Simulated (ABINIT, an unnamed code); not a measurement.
# A GW chain in ABINIT: AlAs (F-43m), part 3 of 3

Wanted: ground state, empty states, screening and self-energy for AlAs (F-43m).

ABINIT 10.8.3.22 (patched build); LDA and many-body steps on it, plane waves. Known limits of the many-body steps: not at the basis limit; exchange with frozen shells missing; no spin-orbit coupling; coarse k mesh.

So far. Step 4 (Empty states on the mesh, 4×4×4 mesh, 90 bands): On this mesh the gap is 1.351 eV. Step 5 (Screening, 4×4×4 mesh, 82 bands, screening to 176.9 eV): Local fields lower ε∞ by 11 %. On a Γ-centred mesh this coarse the value itself is usually too large, while a short band sum pulls it down.

### Step 6. Self-energy, 4×4×4 mesh, 82 bands, screening to 176.9 eV

The self-energy is evaluated for the states that the input lists, and the levels follow from it, in one-shot runs by the linearised quasiparticle equation.

This step: G0W0 on LDA, plane waves, norm-conserving pseudopotentials.

run.abi

```
acell 3*1.0 Angstrom
rprim 
  0.000000000000 2.830400000000 2.830400000000
  2.830400000000 0.000000000000 2.830400000000
  2.830400000000 2.830400000000 -0.000000000000
ntypat 2
znucl 13 33
natom 2
typat 1 2
xred 
  0.000000000000 0.000000000000 0.000000000000
  0.250000000000 0.250000000000 0.250000000000
pp_dirpath "pseudos"
pseudos "Al.upf, As.upf"
ecut 34
ngkpt 4 4 4
nshiftk 1
shiftk 0 0 0
kptopt 1
chksymbreak 0
istwfk *1
occopt 1
irdwfk 1
optdriver 4
nband 82
gwcalctyp 0
ecutsigx 34
symsigma 1
nkptgw 2
kptgw 
  0.0000000000 0.0000000000 0.0000000000
  0.5000000000 0.5000000000 0.0000000000
bdgw 
  7 13
  8 11
ecuteps 6.5
irdscr 1
ppmodel 1
indata_prefix "in"
outdata_prefix "out"
tmpdata_prefix "tmp"
```

Launch:

```console
> abinit run.abi > log
```

Numbers of over 12 decimals in the logs are rounded to 6 here.

What it wrote:

```text
.Version 10.8.3.22 of ABINIT. v10.8.2 released Aug 2026.

 Symmetries : space group F-4 3 m (#216); Bravais cF (face-center cubic)
[... echo of the input left out ...]
== DATASET  1 ==================================================================
-   mpi_nproc: 1, omp_nthreads: -1 (-1 if OMP is not activated)

--- !DatasetInfo
iteration_state: {dtset: 1, }
dimensions: {natom: 2, nkpt: 8, mband: 82, nsppol: 1, nspinor: 1, nspden: 1, mpw: 2914, }
cutoff_energies: {ecut:  34.0, pawecutdg:  -1.0, }
electrons: {nelect:   1.80000000E+01, charge:   0.00000000E+00, occopt:   1.00000000E+00, tsmear:   1.00000000E-02, }

 SIGMA: Calculation of the GW corrections

 Based on a program developped by R.W. Godby, V. Olevano, G. Onida, and L. Reining.
 Incorporated in ABINIT by V. Olevano, G.-M. Rignanese, and M. Torrent.
.Using double precision arithmetic ; gwpc =  8

[... cell and pseudopotentials left out ...]
--------------------------------------------------------------------------------

 ==== K-mesh for the wavefunctions ====
 Number of points in the irreducible wedge :     8
[... list of points left out ...]
 Together with 24 symmetry operations and time-reversal symmetry
 yields    64 points in the full Brillouin Zone.

 ==== Q-mesh for screening function ====
 Number of points in the irreducible wedge :     8
[... list of points left out ...]
 Together with 24 symmetry operations and time-reversal symmetry
 yields    64 points in the full Brillouin Zone.

 vcoul_init : cutoff-mode = AUXILIARY_FUNCTION
 q-points for optical limit:   1
     1)      0.000010    0.000020    0.000030
 setmesh: FFT mesh size selected  =    40x   40x   40
          total number of points  =        64000

 Number of electrons calculated from density =   18.0000; Expected =   18.0000
 average of density, n =  0.058817
 r_s =    1.5952
 omega_plasma =   23.3941 [eV]

 === KS Band Gaps ===
  >>>> For spin  1
   Minimum direct gap =   1.8347 [eV], located at k-point      :   0.0000  0.0000  0.0000
   Fundamental gap    =   1.3509 [eV], Top of valence bands at :   0.0000  0.0000  0.0000
                                       Bottom of conduction at :   0.5000  0.5000  0.0000
 SIGMA fundamental parameters:
 PLASMON POLE MODEL  1
 number of plane-waves for SigmaX                 2891
 number of plane-waves for SigmaC and W            259
 number of plane-waves for wavefunctions          2891
 number of bands                                    82
 number of independent spin polarizations            1
 number of spinorial components                      1
 number of k-points in IBZ                           8
 number of q-points in IBZ                           8
 number of symmetry operations                      24
 number of k-points in BZ                           64
 number of q-points in BZ                           64
 number of frequencies for dSigma/dE                 9
 frequency step for dSigma/dE [eV]                0.25
 number of omega for Sigma on real axis              0
 max omega for Sigma on real axis  [eV]           0.00
 zcut for avoiding poles [eV]                     0.10

 EPSILON^-1 parameters (SCR file):
 dimension of the eps^-1 matrix on file            259
 dimension of the eps^-1 matrix used               259
 number of plane-waves for wavefunctions          2891
 number of bands                                    82
 number of q-points in IBZ                           8
 number of frequencies                               2
 number of real frequencies                          1
 number of imag frequencies                          1

 matrix elements of self-energy operator (all in [eV])

 Perturbative Calculation

--- !SelfEnergy_ee
iteration_state: {dtset: 1, }
kpoint     : [   0.000,    0.000,    0.000, ]
spin       : 1
KS_gap     :    1.835
QP_gap     :    2.904
Delta_QP_KS:    1.069
data: !SigmaeeData |
     Band     E0 <VxcDFT>   SigX SigC(E0)      Z dSigC/dE  Sig(E)    E-E0       E
        7   3.709 -12.770 -15.317   1.568   0.781  -0.280 -13.535  -0.765   2.944
        8   3.709 -12.770 -15.317   1.568   0.781  -0.280 -13.535  -0.765   2.944
        9   3.709 -12.770 -15.317   1.568   0.781  -0.280 -13.535  -0.765   2.944
       10   5.544 -11.842  -7.656  -3.801   0.790  -0.266 -11.537   0.305   5.848
       11   7.973  -9.499  -4.835  -4.310   0.783  -0.277  -9.222   0.277   8.249
       12   7.973  -9.499  -4.835  -4.310   0.783  -0.277  -9.222   0.277   8.249
       13   7.973  -9.499  -4.835  -4.310   0.783  -0.277  -9.222   0.277   8.249

--- !SelfEnergy_ee
iteration_state: {dtset: 1, }
kpoint     : [   0.500,    0.500,    0.000, ]
spin       : 1
KS_gap     :    3.523
QP_gap     :    4.554
Delta_QP_KS:    1.030
data: !SigmaeeData |
     Band     E0 <VxcDFT>   SigX SigC(E0)      Z dSigC/dE  Sig(E)    E-E0       E
        8   1.536 -11.442 -14.619   2.090   0.769  -0.301 -12.278  -0.836   0.701
        9   1.536 -11.442 -14.619   2.090   0.769  -0.301 -12.278  -0.836   0.701
       10   5.060  -8.534  -4.576  -3.714   0.800  -0.250  -8.339   0.195   5.255
       11   5.922  -9.156  -5.076  -3.730   0.797  -0.255  -8.877   0.279   6.201

== END DATASET(S) ==============================================================
================================================================================

 -outvars: echo values of variables after computation  --------
           etotal      0.0000000000E+00
            nband          82
             nkpt           8
          spgroup         216
 [... the other variables as echoed above ...]

 Calculation completed.
```

Numbers from this step:

```
G0W0 gap on the points computed              : 2.311 eV
starting gap on the mesh                     : 1.351 eV
k of the valence top                         : 0, 0, 0
k of the conduction bottom                   : 0.5, 0.5, 0
Z at the valence top                         : 0.781
Z at the conduction bottom                   : 0.8
least direct G0W0 gap on the computed points : 2.904 eV
```

The gap on the mesh goes from 1.35 eV to 2.31 eV, a correction of +0.96 eV.

Limits: finite bands, cutoff and mesh; exchange with frozen shells missing; no spin-orbit coupling; coarse k mesh. v1 is the top filled band, c1 the lowest empty one. The levels before and after the correction (eV, zero at the valence-band top of each column):

|  | conduction bottom | valence top |
| --- | --- | --- |
| Kohn-Sham | 1.35 | 0.00 |
| G0W0 | 2.31 | 0.00 |

|  | level | energy (eV) |
| --- | --- | --- |
| Kohn-Sham | Γ v3-v1 | 0.000 |
| Kohn-Sham | Γ c1 | 1.835 |
| Kohn-Sham | Γ c2-c4 | 4.264 |
| Kohn-Sham | (0.5 0.5 0) v2-v1 | -2.173 |
| Kohn-Sham | (0.5 0.5 0) c1 | 1.351 |
| Kohn-Sham | (0.5 0.5 0) c2 | 2.213 |
| G0W0 | Γ v3-v1 | 0.000 |
| G0W0 | Γ c1 | 2.904 |
| G0W0 | Γ c2-c4 | 5.305 |
| G0W0 | (0.5 0.5 0) v2-v1 | -2.243 |
| G0W0 | (0.5 0.5 0) c1 | 2.311 |
| G0W0 | (0.5 0.5 0) c2 | 3.257 |

### Step 8. What came out

```yaml
lda_gap: 1.35 eV, indirect
g0w0_gap_on_the_mesh: 2.31 eV
gw_settings: 4×4×4 mesh, 82 bands, screening to 176.9 eV, Godby-Needs plasmon pole
known_limits: not at the basis limit; exchange with frozen shells missing; no spin-orbit coupling; coarse k mesh
```

**Reading.** G0W0 moves the gap on the mesh from 1.35 eV to 2.31 eV (+0.96 eV), with Z of 0.78 and 0.80 at the edges. Local fields lower the RPA ε∞ on this mesh from 17.55 to 15.67; a Γ-centred mesh this coarse tends to raise both, most where the direct gap is narrow, while a short band sum lowers them. Only 2 of the mesh's irreducible points were corrected, so a valley elsewhere could overtake. Against experiment, by G0W0@LDA: the direct gap of 2.90 eV lies −0.11 eV from the measured 3.018 eV (direct, 300 K, quoted 2023). An exciton line or allowed optical edge lies below the quasiparticle gap by the binding energy; a forbidden edge can push the onset above it. The calculation has static nuclei and no excitons; a measured gap holds zero-point and thermal motion, which mostly lowers it. Bands and cutoff are finite, so the gap is not at the basis limit. The miss can reach some tenths of an eV and take either sign; the mesh is an error of its own. In the G0W0 run levels were corrected at 2 k points alone, so a gap called «on the mesh» is the least over those, and an edge elsewhere would be missed. The 4×4×4 mesh is coarse for this cell, which bears on the long-range parts of exchange and screening. The norm-conserving file of at least one element keeps a d shell over frozen s and p shells of the same row. Exchange with those shells is missing from the self-energy, an error of 0.3 to 0.9 eV in cases checked, whose sign depends on which edge lies on those atoms. The many-body steps are scalar-relativistic: spin-orbit coupling is not in them.

[Paths, hosts, dates, memory and timing lines, banners, echoed tables and standing remarks are left out of the program output.]

[Logs are printed without paths, hosts, clocks, repeated set-up lines and the standing remarks that a program may print on its own settings, such as how far it seeks lower states.]

[Runs of the session that timed out or met a known fault of the program may be left out.]

[Hosts, paths, dates, database ids (printed as entryN), source tags and the programs' standing remarks are cut or masked in the printed files.]

[G0W0 gaps are taken among the corrected bands and points alone; a level outside them can change the order at an edge.]

[Where the unnamed code stands beside ABINIT at settings called matched, ABINIT's density can come from a denser mesh and the files from another edition; pairs whose starting gaps differed by over 0.03 eV were left out, so agreement reads better than it is.]
